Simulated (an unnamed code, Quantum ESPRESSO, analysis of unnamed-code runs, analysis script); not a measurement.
Entries from a set of simulations; values are calculated unless marked as measured. Some values are withheld and marked by numbers in brackets.

### C_N in AlN (P6_3mc): levels and formation energies (Quantum ESPRESSO)

The cell holds 72 atoms: 36 Al, 35 N and 1 C. Cell: a = 9.345 Å, b = 9.345 Å, c = 9.978 Å, α = 90.0°, β = 90.0°, γ = 120.0°. It derives from AlN (space group P6_3mc). Nearest the centre at fractional (0.556, 0.444, 0.440): C35 at 0.07 Å, Al26 at 1.94 Å, Al58 at 1.94 Å, Al33 at 1.95 Å, Al34 at 1.97 Å, N36 at 3.05 Å, Al37 at 3.05 Å, N32 at 3.07 Å.

| Property | Result |
| --- | --- |
| method | Quantum ESPRESSO plane-wave DFT, PBEsol, GBRV 1.5 PBEsol potentials; relaxation of all atoms of a defect supercell (and 2 further levels or steps) |
| program | Quantum ESPRESSO 7.5 and analysis script |
| settings of one run | k points one point (1/4, 1/4, 1/4), cutoff 544.228 eV, 148 bands, valence N: 5.0, C: 4.0, Al: 3.0 e, potential kinds N: us, C: us, Al: us, pp set GBRV 1.5 PBEsol, ecut scale 0.9, cell from relaxed with Quantum ESPRESSO at this level in an earlier run |
| cost | 3 runs, 3.1 min in all on 4 MPI ranks of Intel Xeon 6975P-C (Granite Rapids), shared host (the runs of this entry) |
| notes | The program’s warnings: the system is metallic, specify occupations. Of the steps between neighbouring charges, (+1/0) (-0.16 eV) lies outside the gap. Where such a step puts a carrier into a host band, it costs more at these k-points than at the band edge (no band-filling term is applied), and its value means little; where the carrier stays bound, the too small gap or a large relaxation puts the step outside. At charge +1 filled and empty levels lie within 0.3 eV and only the state without spin was run, so a spin-aligned state could be lower. Limits: one k-point off the zone centre stands for the whole zone; the host was not tested for a distortion of lower energy; PBEsol makes the gap too small and tends to spread out bound carriers. |
| gap of the host | [2] |
| level (0/minus 1) | [1] |
| formation energy at charge 0, Fermi level at the valence top, the exchanged atoms from their elements | 5.13 eV |
| formation energy at charge minus 1, Fermi level at the valence top, the exchanged atoms from their elements | 6.01 eV |

Fill in the bracketed values.

[1] level (0/minus 1) (Al36CN35 (C_N)): 0.88 eV above the valence top. With Quantum ESPRESSO, C_N has (0/−1) at 0.88 eV above the valence top, in a gap of 4.08 eV (charges −1 to +1 were run).
[2] gap of the host (AlN): 4.08 eV. With Quantum ESPRESSO, C_N has (0/−1) at 0.88 eV above the valence top, in a gap of 4.08 eV (charges −1 to +1 were run).

[Hosts, paths, dates, database ids (printed as entryN), source tags and the programs' standing remarks are cut or masked in the printed files.]
